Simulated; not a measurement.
# Charge state 0 of B_i (void) in SiC (F-43m)

How does the lattice of SiC (F-43m) respond to B_i (void) at charge 0, and which states lie at the filling edge? The model is a cell of 54 host atoms with 1 B put in.

Main program and level: unnamed code; plane-wave PAW DFT, r2SCAN; relaxation and single points of a defect supercell.

### 1. Starting point

The cell holds 55 atoms: 27 Si, 27 C and 1 B. Its edges and angles: a = 9.242 Å, b = 9.242 Å, c = 9.242 Å, α = 60.0°, β = 60.0°, γ = 60.0°. It derives from SiC (space group F-43m). Nearest the centre at fractional (0.250, 0.250, 0.917): B55 at 0.00 Å, Si25 at 1.89 Å, Si7 at 1.89 Å, Si19 at 1.89 Å, Si29 at 1.89 Å, C20 at 2.18 Å, C8 at 2.18 Å, C2 at 2.18 Å.

The host's dielectric constants go in as inputs: 7.06 for the electrons alone, 10.43 with the ions, computed on the host (DFPT, PBEsol, on the r2SCAN cell), and a cell off the functional's own equilibrium shifts the ionic part.

The cell's shortest repeat is 9.2 Å.

The run is spin-polarised, with the moment locked to 1 μB.

### 2. Relaxation, r2SCAN

Random displacements of about 0.05 Å break the site symmetry at the start, so that the relaxation can reach a distorted minimum if there is one. Forces are taken on a 2×2×2 shifted mesh. The electron count is odd, so at least one spin is unpaired; this run locks the moment at 1 μB.

File q0_M1.relax/input.yaml:

```yaml
crystal:
  lattice:
    - [0.0, 6.53488873, 6.53488873]
    - [6.53488873, 0.0, 6.53488873]
    - [6.53488873, 6.53488873, 0.0]
  atoms:
    - { symbol: Si, position: [0.0, 0.0, 0.0] }
    - { symbol: C, position: [0.08333333, 0.08333333, 0.08333333] }
    - { symbol: Si, position: [0.0, 0.0, 0.33333333] }
    - { symbol: C, position: [0.08333333, 0.08333333, 0.41666667] }
    - { symbol: Si, position: [0.0, 0.0, 0.66666667] }
    - { symbol: C, position: [0.08333333, 0.08333333, 0.75] }
    - { symbol: Si, position: [0.0, 0.33333333, 0.0] }
    - { symbol: C, position: [0.08333333, 0.41666667, 0.08333333] }
    - { symbol: Si, position: [0.0, 0.33333333, 0.33333333] }
    - { symbol: C, position: [0.08333333, 0.41666667, 0.41666667] }
    - { symbol: Si, position: [0.0, 0.33333333, 0.66666667] }
    - { symbol: C, position: [0.08333333, 0.41666667, 0.75] }
    - { symbol: Si, position: [0.0, 0.66666667, 0.0] }
    - { symbol: C, position: [0.08333333, 0.75, 0.08333333] }
    - { symbol: Si, position: [0.0, 0.66666667, 0.33333333] }
    - { symbol: C, position: [0.08333333, 0.75, 0.41666667] }
    - { symbol: Si, position: [0.0, 0.66666667, 0.66666667] }
    - { symbol: C, position: [0.08333333, 0.75, 0.75] }
    - { symbol: Si, position: [0.33333333, 0.0, 0.0] }
    - { symbol: C, position: [0.41666667, 0.08333333, 0.08333333] }
    - { symbol: Si, position: [0.33333333, 0.0, 0.33333333] }
    - { symbol: C, position: [0.41666667, 0.08333333, 0.41666667] }
    - { symbol: Si, position: [0.33333333, 0.0, 0.66666667] }
    - { symbol: C, position: [0.41666667, 0.08333333, 0.75] }
    - { symbol: Si, position: [0.33333333, 0.33333333, 0.0] }
    - { symbol: C, position: [0.41666667, 0.41666667, 0.08333333] }
    - { symbol: Si, position: [0.33333333, 0.33333333, 0.33333333] }
    - { symbol: C, position: [0.41666667, 0.41666667, 0.41666667] }
    - { symbol: Si, position: [0.33333333, 0.33333333, 0.66666667] }
    - { symbol: C, position: [0.41666667, 0.41666667, 0.75] }
    - { symbol: Si, position: [0.33333333, 0.66666667, 0.0] }
    - { symbol: C, position: [0.41666667, 0.75, 0.08333333] }
    - { symbol: Si, position: [0.33333333, 0.66666667, 0.33333333] }
    - { symbol: C, position: [0.41666667, 0.75, 0.41666667] }
    - { symbol: Si, position: [0.33333333, 0.66666667, 0.66666667] }
    - { symbol: C, position: [0.41666667, 0.75, 0.75] }
    - { symbol: Si, position: [0.66666667, 0.0, 0.0] }
    - { symbol: C, position: [0.75, 0.08333333, 0.08333333] }
    - { symbol: Si, position: [0.66666667, 0.0, 0.33333333] }
    - { symbol: C, position: [0.75, 0.08333333, 0.41666667] }
    - { symbol: Si, position: [0.66666667, 0.0, 0.66666667] }
    - { symbol: C, position: [0.75, 0.08333333, 0.75] }
    - { symbol: Si, position: [0.66666667, 0.33333333, 0.0] }
    - { symbol: C, position: [0.75, 0.41666667, 0.08333333] }
    - { symbol: Si, position: [0.66666667, 0.33333333, 0.33333333] }
    - { symbol: C, position: [0.75, 0.41666667, 0.41666667] }
    - { symbol: Si, position: [0.66666667, 0.33333333, 0.66666667] }
    - { symbol: C, position: [0.75, 0.41666667, 0.75] }
    - { symbol: Si, position: [0.66666667, 0.66666667, 0.0] }
    - { symbol: C, position: [0.75, 0.75, 0.08333333] }
    - { symbol: Si, position: [0.66666667, 0.66666667, 0.33333333] }
    - { symbol: C, position: [0.75, 0.75, 0.41666667] }
    - { symbol: Si, position: [0.66666667, 0.66666667, 0.66666667] }
    - { symbol: C, position: [0.75, 0.75, 0.75] }
    - { symbol: B, position: [0.25, 0.25, 0.916667] }
  host:
    repeats: [3, 3, 3]
    atoms:
      - { symbol: Si, position: [0.0, 0.0, 0.0] }
      - { symbol: C, position: [0.25, 0.25, 0.25] }
basis:
  ecutwfc: 500
  xc_grid: 2
hamiltonian:
  xc: r2scan
  pseudopotentials: { kind: paw, paw: { folder: soft_1 } }
kpoints:
  mp_grid: { grid: [2, 2, 2], shift: [0.5, 0.5, 0.5] }
magnetization:
  spin_polarized: true
  initial_magnetization: 1
  spin_locking: { lock_magnetization: hard }
scf:
  occupations: { method: fixed }
  max_iter: 60
output:
  forces: true
  charged_corrections:
    epsilon: 7.06
    static_epsilon: 10.43
    defect_position: [0.25, 0.25, 0.916667]
relax:
  f_tol: 0.02
  max_steps: 80
  random_displacement: { amplitude: 0.05, seed: 3423 }
checkpoint:
  write: "../q0_M1.relax.run"
  compress: false
  write_wavefunctions: true
  write_every: 100000
```

Launch:

```sh
> dft run input.yaml --threads 4 --pin off --max-ram 7536MiB --backend cpu --events-out ev --progress --plain --runs-dir out
```

Numbers of over 12 decimals in the logs are rounded to 6 here.

Output:

```text
[... repeated set-up lines and file paths are left out, and long positions are rounded to six places ...]
Warning: This run holds its total moment fixed (magnetization.spin_locking.lock_magnetization: hard) and mixes its density by anderson or broyden (scf.mixing.algorithm, typed or taken by auto). [...]
Engine: dft, aarch64-unknown-linux-gnu
Pseudopotentials: kind: paw
Pseudopotential: Si, paw, valence charge 4, recommended cutoff 500 eV (meta_gga), soft_1/Si.paw
Pseudopotential: C, paw, valence charge 4, recommended cutoff 500 eV (meta_gga), soft_1/C.paw
Pseudopotential: B, paw, valence charge 3, recommended cutoff 500 eV (meta_gga), soft_1/B.paw
Functional definition: r2SCAN
  parameter k0 = 0.174
  parameter k1 = 0.065
  parameter a1 = 4.9479
  exchange = r2scan_x(k0 = k0, k1 = k1, a1 = a1)
  correlation = r2scan_c
Crystal: 55 atoms, lattice volume = 558.142 Å³
Basis set: ecut = 500 eV, 14163 PW (Γ), exchange–correlation on 144×144×144 points (8 copies of the dense FFT grid, shifted against one another)
Bands: 165, of which v1, the nominal top of the filled ones, is band 110 counted from 1 (109 counted from 0)
Symmetry: 1 space group operations
k-points: 4 of 8 (time reversal used)
Non-local potential: Si, projectors of the file, l = 0: 2, l = 1: 2, l = 2: 1
Non-local potential: C, projectors of the file, l = 0: 2, l = 1: 2, l = 2: 1
Non-local potential: B, projectors of the file, l = 0: 2, l = 1: 2, l = 2: 1
PAW form: soft (Blöchl's): semilocal exchange-correlation on the pseudo side does not see the compensation charge
PAW frozen core: Si, regenerated for the run's functional (the file was generated under x = pbe(κ = 0.804, μ = 0.219515), c = pbe(β = 0.066725))
PAW frozen core: C, regenerated for the run's functional (the file was generated under x = pbe(κ = 0.804, μ = 0.219515), c = pbe(β = 0.066725))
PAW frozen core: B, regenerated for the run's functional (the file was generated under x = pbe(κ = 0.804, μ = 0.219515), c = pbe(β = 0.066725))
PAW one-centre angular grid: Si, 302 points (default); XC on 160 Gauss nodes
PAW one-centre angular grid: C, 302 points (default); XC on 219 of its mesh's 2255 points in the sphere
PAW one-centre angular grid: B, 302 points (default); XC on 223 of its mesh's 2233 points in the sphere
Initial density: superposition of atomic densities (chi_scale 0.1, normalization cell)
Starting moments: Σ|m| = 1 μB on 55 of 55 sites
Initial wavefunctions: pseudopotential atomic-orbital guess
Functional: x = r2scan, c = r2scan; τ floored in thin density (d = 2e-4 eV/Å³)
SCF iter   1: F=—  HF=-24246.424876 eV  |F-HF|=—  |Δ(HF+E_count)|=         —  Δρ=7.16e-2 (↑7.16e-2 ↓7.13e-2)  dr2=1.42e2  dr2_τ=3.74e0  dr2_m=7.61e-2  M=1.000 μB ∫|m|=1.001 μB  β_m=1.20  ethr=3.10e-3  ⟨swp⟩=4.6  Hψ=4611  notcnv=0  defer=424
preconditioner: auto → Resta (q_TF=auto, 2.334 Å⁻¹)  ε∞=3.9  [insulator: Δε(μ)=0.117 eV  Ē_g=13.611 eV  n_scr=112 (ndim 8)  ℏωp=23.3 eV  f_vac=0.000  ε∞_Penn≈3.9]
spin=Collinear: Resta preconditioning applied to the charge; magnetization (m = ρ↑ − ρ↓) channel mixes plain (no charge-response kernel on spin).
SCF iter   2: F=—  HF=-24218.955389 eV  |F-HF|=—  |Δ(HF+E_count)|=    2.75e1  Δρ=4.18e-2 (↑4.18e-2 ↓4.18e-2)  dr2=4.72e1  dr2_τ=1.88e-1  dr2_m=6.69e-3  M=1.000 μB ∫|m|=1.073 μB  β_m=1.20  ethr=3.10e-3  ⟨swp⟩=3.0  Hψ=2318  notcnv=0  defer=424  κ⁻¹=1.0e0(r=1)
SCF iter   3: F=—  HF=-24210.112488 eV  |F-HF|=—  |Δ(HF+E_count)|=    8.84e0  Δρ=1.58e-2 (↑1.57e-2 ↓1.58e-2)  dr2=3.88e0  dr2_τ=2.14e-2  dr2_m=2.95e-2  M=1.000 μB ∫|m|=1.137 μB  β_m=1.20  ethr=3.10e-3  ⟨swp⟩=3.1  Hψ=2229  notcnv=0  defer=423  κ⁻¹=6.6e-2(r=2)
SCF iter   4: F=—  HF=-24210.593735 eV  |F-HF|=—  |Δ(HF+E_count)|=   4.81e-1  Δρ=1.07e-2 (↑1.07e-2 ↓1.05e-2)  dr2=1.46e0  dr2_τ=7.65e-3  dr2_m=3.86e-3  M=1.000 μB ∫|m|=1.076 μB  β_m=1.20  ethr=1.77e-3  ⟨swp⟩=3.2  Hψ=2078  notcnv=0  defer=424  κ⁻¹=4.4e-3(r=3)
SCF iter   5: F=—  HF=-24210.795310 eV  |F-HF|=—  |Δ(HF+E_count)|=   2.02e-1  Δρ=2.73e-3 (↑2.73e-3 ↓2.44e-3)  dr2=1.32e-1  dr2_τ=1.66e-3  dr2_m=7.10e-3  M=1.000 μB ∫|m|=1.083 μB  β_m=1.20  ethr=6.68e-4  ⟨swp⟩=3.4  Hψ=1963  notcnv=0  defer=428  κ⁻¹=3.7e-4(r=4)
SCF iter   6: F=—  HF=-24210.827454 eV  |F-HF|=—  |Δ(HF+E_count)|=   3.21e-2  Δρ=1.33e-3 (↑1.18e-3 ↓1.33e-3)  dr2=2.83e-2  dr2_τ=1.98e-4  dr2_m=4.09e-4  M=1.000 μB ∫|m|=1.058 μB  β_m=1.20  ethr=6.02e-5  ⟨swp⟩=3.5  Hψ=1959  notcnv=0  defer=428  κ⁻¹=2.5e-4(r=5)
SCF iter   7: F=—  HF=-24210.833280 eV  |F-HF|=—  |Δ(HF+E_count)|=   5.83e-3  Δρ=5.46e-4 (↑5.27e-4 ↓5.46e-4)  dr2=4.39e-3  dr2_τ=3.92e-5  dr2_m=2.44e-4  M=1.000 μB ∫|m|=1.058 μB  β_m=1.20  ethr=1.29e-5  ⟨swp⟩=3.1  Hψ=1842  notcnv=0  defer=428  κ⁻¹=4.5e-5(r=6)
SCF iter   8: F=—  HF=-24210.834656 eV  |F-HF|=—  |Δ(HF+E_count)|=   1.38e-3  Δρ=3.64e-4 (↑3.64e-4 ↓3.34e-4)  dr2=1.94e-3  dr2_τ=1.22e-5  dr2_m=4.77e-5  M=1.000 μB ∫|m|=1.053 μB  β_m=1.20  ethr=2.00e-6  ⟨swp⟩=3.0  Hψ=2228  notcnv=0  defer=428  κ⁻¹=9.8e-6(r=7)
SCF iter   9: F=—  HF=-24210.835053 eV  |F-HF|=—  |Δ(HF+E_count)|=   3.97e-4  Δρ=1.78e-4 (↑1.68e-4 ↓1.78e-4)  dr2=4.07e-4  dr2_τ=3.14e-6  dr2_m=1.94e-5  M=1.000 μB ∫|m|=1.051 μB  β_m=1.20  ethr=8.85e-7  ⟨swp⟩=3.0  Hψ=1844  notcnv=0  defer=428  κ⁻¹=1.7e-6(r=8)
SCF iter  10: F=—  HF=-24210.835215 eV  |F-HF|=—  |Δ(HF+E_count)|=   1.62e-4  Δρ=9.20e-5 (↑7.20e-5 ↓9.20e-5)  dr2=8.43e-5  dr2_τ=6.34e-7  dr2_m=4.94e-6  M=1.000 μB ∫|m|=1.052 μB  β_m=1.20  ethr=1.86e-7  ⟨swp⟩=2.2  Hψ=1819  notcnv=0  defer=428  κ⁻¹=1.4e-6(r=8)
SCF iter  11: F=—  HF=-24210.835273 eV  |F-HF|=—  |Δ(HF+E_count)|=   5.85e-5  Δρ=4.53e-5 (↑4.53e-5 ↓4.08e-5)  dr2=3.07e-5  dr2_τ=1.80e-7  dr2_m=9.86e-7  M=1.000 μB ∫|m|=1.052 μB  β_m=1.20  ethr=3.85e-8  ⟨swp⟩=2.9  Hψ=1820  notcnv=0  defer=428  κ⁻¹=4.6e-6(r=8)
SCF iter  12: F=—  HF=-24210.835282 eV  |F-HF|=—  |Δ(HF+E_count)|=   9.04e-6  Δρ=2.18e-5 (↑2.13e-5 ↓2.18e-5)  dr2=6.77e-6  dr2_τ=4.57e-8  dr2_m=1.16e-7  M=1.000 μB ∫|m|=1.052 μB  β_m=1.20  ethr=4.57e-9  ⟨swp⟩=3.0  Hψ=4415  notcnv=0  κ⁻¹=5.2e-6(r=8)
SCF iter  13: F=—  HF=-24210.835285 eV  |F-HF|=—  |Δ(HF+E_count)|=   3.14e-6  Δρ=5.65e-6 (↑5.65e-6 ↓5.53e-6)  dr2=3.98e-7  dr2_τ=3.83e-9  dr2_m=4.90e-8  M=1.000 μB ∫|m|=1.052 μB  β_m=1.20  ethr=3.09e-9  ⟨swp⟩=4.0  Hψ=3116  notcnv=0  κ⁻¹=7.5e-6(r=8)
SCF iter  14: F=-24210.835285 eV  HF=-24210.835285 eV  |F-HF|=7.49e-10  |Δ(HF+E_count)|=   2.49e-7  Δρ=3.47e-6 (↑3.29e-6 ↓3.47e-6)  dr2=1.80e-7  dr2_τ=1.11e-9  dr2_m=3.60e-9  M=1.000 μB ∫|m|=1.052 μB  ethr=1.82e-10  ⟨swp⟩=3.5  Hψ=2973  notcnv=0
SCF 1 converged in 14 iterations: F = -24210.835285 eV  dr2 = 1.80e-7
[...]
relax step   9: F+E_penalty+E_count = -24215.48835791 eV  Δ(F+E_penalty+E_count) = -7.111e-2 eV  max|allowed force component| = 1.618e-1 eV/Å  Δτ_max = 0.0804 Å  (6 SCF iters, dr2 threshold 1.00e-4 eV, accepted)
relax step  10: F+E_penalty+E_count = -24215.49129837 eV  Δ(F+E_penalty+E_count) = -2.940e-3 eV  max|allowed force component| = 6.080e-2 eV/Å  Δτ_max = 0.0127 Å  (8 SCF iters, dr2 threshold 1.64e-6 eV, accepted)
relax step  11: F+E_penalty+E_count = -24215.49261773 eV  Δ(F+E_penalty+E_count) = -1.319e-3 eV  max|allowed force component| = 2.967e-2 eV/Å  Δτ_max = 0.0075 Å  (9 SCF iters, accepted)
relax step  12: F+E_penalty+E_count = -24215.49269165 eV  Δ(F+E_penalty+E_count) = -7.392e-5 eV  max|allowed force component| = 2.384e-2 eV/Å  Δτ_max = 0.0025 Å  (8 SCF iters, accepted)
SCF iter   1: F=—  HF=-24215.492906 eV  |F-HF|=—  |Δ(HF+E_count)|=         —  Δρ=5.69e-5 (↑5.69e-5 ↓5.10e-5)  dr2=7.61e-5  dr2_τ=1.12e-5  dr2_m=7.71e-7  M=1.000 μB ∫|m|=1.052 μB  β_m=1.20  ethr=5.56e-7  ⟨swp⟩=4.5  Hψ=2617  notcnv=0  defer=428
SCF iter   2: F=—  HF=-24215.492685 eV  |F-HF|=—  |Δ(HF+E_count)|=   2.20e-4  Δρ=3.91e-5 (↑3.91e-5 ↓3.75e-5)  dr2=3.70e-5  dr2_τ=4.34e-8  dr2_m=8.06e-8  M=1.000 μB ∫|m|=1.052 μB  β_m=1.20  ethr=3.48e-8  ⟨swp⟩=2.1  Hψ=1891  notcnv=0  defer=401  κ⁻¹=1.0e0(r=1)
SCF iter   3: F=—  HF=-24215.492679 eV  |F-HF|=—  |Δ(HF+E_count)|=   6.55e-6  Δρ=1.81e-5 (↑1.74e-5 ↓1.81e-5)  dr2=6.83e-6  dr2_τ=1.30e-8  dr2_m=6.74e-9  M=1.000 μB ∫|m|=1.052 μB  β_m=1.20  ethr=1.69e-8  ⟨swp⟩=2.0  Hψ=1665  notcnv=0  defer=401  κ⁻¹=2.1e-1(r=2)
SCF iter   4: F=—  HF=-24215.492678 eV  |F-HF|=—  |Δ(HF+E_count)|=   6.94e-7  Δρ=7.30e-6 (↑6.42e-6 ↓7.30e-6)  dr2=1.01e-6  dr2_τ=2.91e-9  dr2_m=1.08e-8  M=1.000 μB ∫|m|=1.052 μB  β_m=1.20  ethr=3.12e-9  ⟨swp⟩=2.0  Hψ=1802  notcnv=0  defer=401  κ⁻¹=8.7e-3(r=3)
SCF iter   5: F=—  HF=-24215.492678 eV  |F-HF|=—  |Δ(HF+E_count)|=   1.50e-7  Δρ=2.41e-6 (↑2.41e-6 ↓2.22e-6)  dr2=8.44e-8  dr2_τ=3.99e-10  dr2_m=2.65e-9  M=1.000 μB ∫|m|=1.052 μB  β_m=1.20  ethr=4.57e-11  ⟨swp⟩=3.0  Hψ=4692  notcnv=0  κ⁻¹=5.8e-4(r=4)
SCF iter   6: F=—  HF=-24215.492678 eV  |F-HF|=—  |Δ(HF+E_count)|=   3.92e-8  Δρ=1.23e-6 (↑1.23e-6 ↓1.23e-6)  dr2=2.41e-8  dr2_τ=1.12e-10  dr2_m=5.85e-10  M=1.000 μB ∫|m|=1.052 μB  β_m=1.20  ethr=3.85e-11  ⟨swp⟩=4.0  Hψ=3318  notcnv=0  κ⁻¹=3.5e-4(r=5)
SCF iter   7: F=-24215.492678 eV  HF=-24215.492678 eV  |F-HF|=1.03e-9  |Δ(HF+E_count)|=   1.23e-8  Δρ=5.33e-7 (↑5.00e-7 ↓5.33e-7)  dr2=5.08e-9  dr2_τ=2.53e-11  dr2_m=7.53e-11  M=1.000 μB ∫|m|=1.052 μB  ethr=1.10e-11  ⟨swp⟩=4.0  Hψ=3116  notcnv=0
SCF 13 converged in 7 iterations: F = -24215.492678 eV  dr2 = 5.08e-9
relax step  13: F+E_penalty+E_count = -24215.49267823 eV  Δ(F+E_penalty+E_count) = +1.342e-5 eV  max|allowed force component| = 1.492e-2 eV/Å  Δτ_max = 0.0018 Å  (7 SCF iters, accepted)
NSCF: frozen V_eff on 4 k-points
the band table was solved once a step of the walk had ended and its energy, with any forces and stress, was formed, with the checks that follow a solve (7903 applications of the Hamiltonian). They found nothing against the state; [...]
iter 1 solved again at ethr=2.32e-12 eV; its pass at ethr=3.10e-3 eV (dr2=5.08e-9 eV) is discarded
SCF iter   1: F=—  HF=-24215.492678 eV  |F-HF|=—  |Δ(HF+E_count)|=         —  Δρ=5.33e-7 (↑5.00e-7 ↓5.33e-7)  dr2=5.09e-9  dr2_τ=2.53e-11  dr2_m=7.48e-11  M=1.000 μB ∫|m|=1.052 μB  β_m=1.20  ethr=2.32e-12  ⟨swp⟩=2.0  Hψ=4547  notcnv=0
SCF iter   2: F=-24215.492678 eV  HF=-24215.492678 eV  |F-HF|=7.75e-10  |Δ(HF+E_count)|=   1.02e-9  Δρ=3.81e-7 (↑3.71e-7 ↓3.81e-7)  dr2=2.67e-9  dr2_τ=9.23e-12  dr2_m=1.10e-11  M=1.000 μB ∫|m|=1.052 μB  ethr=2.32e-12  ⟨swp⟩=3.0  Hψ=2239  notcnv=0
SCF 14 converged in 2 iterations: F = -24215.492678 eV  dr2 = 2.67e-9
NSCF: frozen V_eff on 4 k-points
the band table was solved once a step of the walk had ended and its energy, with any forces and stress, was formed, with the checks that follow a solve (4892 applications of the Hamiltonian). They found nothing against the state; [...]
SCF converged after 2 iterations
Stability not checked: this state was not tested for a lower state beside it, because the mixer in use, unlike msr1, does not test its closes by its own steps (another_mixer; see scf.mixing.algorithm and scf.lower_state_search)
Magnetization: 1.0000 μB (110.0000 up, 109.0000 down)
Absolute magnetization: 1.0544 μB (∫|ρ↑−ρ↓|, with the PAW one-centre terms)
Spin contamination: 0.0041 ħ² per cell (⟨S²⟩ above its minimum at these occupations)
Per-site moments (μB) at R_I (Å): [(0.00364992, 0.772100), (0.00646898, 0.754553), (0.00225253, 0.771636), [... 52 left out ...]
Free energy (F): -24215.492678 eV
Harris-Foulkes:  -24215.492678 eV  (|F-HF|=7.75e-10)
Internal energy: -24215.492678 eV  (E = F + TS)
E sigma→0 (E₀):  -24215.492678 eV
Fermi energy:    12.079571 (↑ 12.087307, ↓ 11.182610) eV
--- Per-component energies (eV) ---
  E_band       = 720.757423
  E_kinetic    = 3673.134293
  E_local      = -2583.359267  (includes V_loc(G=0)·N_el)
  E_nonlocal   = 1194.250754
  E_hartree    = 884.741978
  E_xc         = -2773.381933
  E_vxc        = -3227.588846  (∫ρ·V_xc dr)
  E_paw        = -16817.478130  (= ΣΔE_a)
  E_vpaw       = -255.983778  (= ΣTr[D̂ρ^β])
  E_aug_tail   = 0.000395  (compensation charges beyond the density's cutoff)
  E_vtau       = 150.819841  (kinetic-family band-sum trace: ∫τ·v_τ [+ j·A + Jᵃ·Aᵃ] dr)
  E_ewald      = -7790.649737
  E_core_change = -2.751031  (= ΣΔE_core)
  E_smearing   = -0.000000  (= −TS)
  E_closure    = 0.000000  (closes the sum)
  Σ components = -24215.492678   (vs F -24215.492678, Δ=0.00e0)
--- Forces (eV/Å), atoms counted from 1 ---
  atom   1  Si    -0.00591244     0.00277996    -0.00656491
  atom   2  C     -0.00197649     0.00052083    -0.00273335
  [... 4 atoms left out ...]
  atom   7  Si     0.01106204    -0.00658156    -0.01023325
  atom   8  C     -0.00553562    -0.00011067     0.00465333
  [... 10 atoms left out ...]
  atom  19  Si     0.00448662     0.00130487    -0.00158259
  atom  20  C      0.00023146    -0.00105617    -0.00020699
  [... 3 atoms left out ...]
  atom  24  C      0.00370698    -0.00161961     0.00200848
  atom  25  Si    -0.00392201    -0.00379997    -0.00386835
  [... 3 atoms left out ...]
  atom  29  Si     0.00554236    -0.00119138    -0.01482496
  atom  30  C     -0.00314869     0.00280959     0.00858270
  [... 24 atoms left out ...]
  atom  55  B     -0.00469550    -0.00031748     0.00545284
  max |Σ_I F_I| component: 5.90e-3 eV/Å
--- Band table (eV; the first three rows and the last of 8) ---
  k-point 0 ↑: bands = ["-7.0129", "-5.9438", "-5.2891", "-4.9894", [... 157 left out ...] "18.3245", "18.4444", "18.4543", "18.5835"]
  k-point 1 ↑: bands = ["-6.8454", "-6.0477", "-5.6781", "-5.2887", [... 157 left out ...] "18.0850", "18.1308", "18.2862", "18.3418"]
  [... further k-points left out ...]
--- Relaxed structure (13 steps of the walk, 13 accepted, 0 SCFs on fresh bases) ---
  F+E_penalty+E_count = -24215.49267823 eV   max|allowed force component| = 1.492e-2 eV/Å
  atoms:
    - { symbol: Si, position: [-0.000708, -0.003901, 0.001965] }
    - { symbol: C, position: [0.081721, 0.075240, 0.088407] }
    [... 4 atoms left out ...]
    - { symbol: Si, position: [-0.010110, 0.317366, 0.013140] }
    - { symbol: C, position: [0.086837, 0.422164, 0.070399] }
    [... 10 atoms left out ...]
    - { symbol: Si, position: [0.331172, 0.004813, -0.001062] }
    - { symbol: C, position: [0.421015, 0.074810, 0.088589] }
    [... 3 atoms left out ...]
    - { symbol: C, position: [0.421118, 0.074449, 0.749487] }
    - { symbol: Si, position: [0.345794, 0.316717, 0.013986] }
    [... 3 atoms left out ...]
    - { symbol: Si, position: [0.347046, 0.316171, 0.656709] }
    - { symbol: C, position: [0.402261, 0.422532, 0.754521] }
    [... 24 atoms left out ...]
    - { symbol: B, position: [0.203781, 0.390304, 0.869335] }
```

Elapsed: 13 min, on 4 threads of Arm Neoverse V1, shared host; peak memory 3.3 GiB.

The steps of the relaxation:

```tsv
step	energy less that of the first step (eV)	largest force component (eV/Å)
1	0.0000	3.1987
2	-1.9742	1.7689
3	-2.7407	0.9588
4	-3.2428	1.4326
5	-3.6921	1.2188
6	-4.1668	0.7462
7	-4.4034	0.5615
8	-4.5820	0.6714
9	-4.6531	0.1618
10	-4.6560	0.0608
11	-4.6573	0.0297
12	-4.6574	0.0238
13	-4.6574	0.0149
```

The atoms that moved most (Å, from the sites as typed, ahead of the random displacement, the mean shift of all atoms taken out):

```tsv
atom	dx	dy	dz	length
B55	0.602	-0.609	0.615	1.054
Si29	-0.183	0.027	-0.022	0.186
Si25	-0.023	0.176	-0.027	0.179
Si7	-0.024	0.023	-0.170	0.173
C30	0.062	-0.062	-0.055	0.104
C12	0.063	0.055	0.060	0.103
C8	-0.054	-0.059	0.059	0.100
C24	-0.067	0.029	-0.028	0.078
```

The largest force component ends at 0.0149 eV/Å, within the tolerance of 0.02 eV/Å. The energy fell by 4.66 eV, counted from the randomly displaced start.

Neighbours of B55 at the end:

```tsv
atom	distance (Å)
C30	1.692
C12	1.701
C8	1.711
Si29	1.980
Si25	1.981
Si7	1.984
C18	2.755
Si35	2.776
Si17	2.780
Si13	2.784
```

Among the atoms that came to bonding distance: C8–B55 1.71 Å (from 2.18); C12–B55 1.70 Å (from 2.18); C30–B55 1.69 Å (from 2.18).

(Continued in part 2 of 2.)

[Logs are printed without paths, hosts, clocks, repeated set-up lines and the standing remarks that a program may print on its own settings, such as how far it seeks lower states.]

[Hosts, paths, dates, database ids (printed as entryN), source tags and the programs' standing remarks are cut or masked in the printed files.]

[A defect's name tells the site on which it was built; relaxed atoms can leave that site.]

[For some hosts the program warned that the k-mesh of the response run may be too coarse for force constants and the static dielectric constant; such warnings are not shown here.]
